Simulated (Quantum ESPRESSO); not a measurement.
Entries from a set of simulations; values are calculated unless marked as measured.

```xyz
5
Lattice="4.474 0.000 0.000 -2.237 3.874 0.000 0.000 0.000 22.553" Properties=species:S:1:pos:R:3 subject="Bands by layer and vacuum level of monolayer Bi2Te3, strain +2 %" method="DFT, PBEsol, plane waves, norm-conserving PseudoDojo pseudopotentials, scalar-relativistic" program="Quantum ESPRESSO 7.5" settings_of_one_run="cutoff 1088.5 eV, 6×6×1 k-mesh, fd occupations, smearing width 0.02 eV, dojo-sr-pbesol-0.4.1-standard, 50 bands, spectral half width 0.1 eV, supercell matrix ([1, 0, 0], [0, 1, 0], [0, 0, 1]), weights of the smooth orbitals' plane-wave coefficients, renormalised" notes="Spin–orbit coupling is left out, which matters for the heavy atoms here. The affinity uses the Kohn–Sham gap, which is too small, so the true affinity is lower and the true ionisation potential usually higher." ionisation_potential="5.58 eV" electron_affinity_kohn_sham="4.96 eV"
Te    0.000    2.583   14.854
Bi    0.000    0.000   13.207
Te    2.237    1.291   11.277
Bi    0.000    2.583    9.346
Te    0.000    0.000    7.699
```

Wall times in the study that this comes from, which may hold more runs than are used here (Bi2Te3, 5 atoms, cutoff 1088.5 eV), on shared hosts:

| program | run | level | k-mesh | hardware | wall time |
| --- | --- | --- | --- | --- | --- |
| Quantum ESPRESSO's pw.x | relaxation of atoms | PBEsol+D3(BJ) | 6×6×1 | 4 MPI ranks of Intel Xeon at 2.70GHz | 22 min |
| Quantum ESPRESSO's pw.x | SCF | PBEsol | 6×6×1 | 4 MPI ranks of Intel Xeon at 2.70GHz | 2.1 min |
| Quantum ESPRESSO's pp.x and average.x | post-processing | PBEsol | 6×6×1 | 1 thread of Intel Xeon at 2.70GHz | 4.4 s |
| Quantum ESPRESSO's pw.x | bands at fixed density | PBEsol | – | 4 MPI ranks of Intel Xeon at 2.70GHz | 6.3 min |

Each time is that of one step. Some steps read the files of earlier runs, which need not all be listed here.

[Logs are printed without paths, hosts, clocks, repeated set-up lines and the standing remarks that a program may print on its own settings, such as how far it seeks lower states.]

[Hosts, paths, dates, database ids (printed as entryN), source tags and the programs' standing remarks are cut or masked in the printed files.]

[Maps of the electrostatic potential energy from the unnamed code leave out the sawtooth potential of an applied field or a dipole correction, so their vacuum need not be flat; work functions include it.]
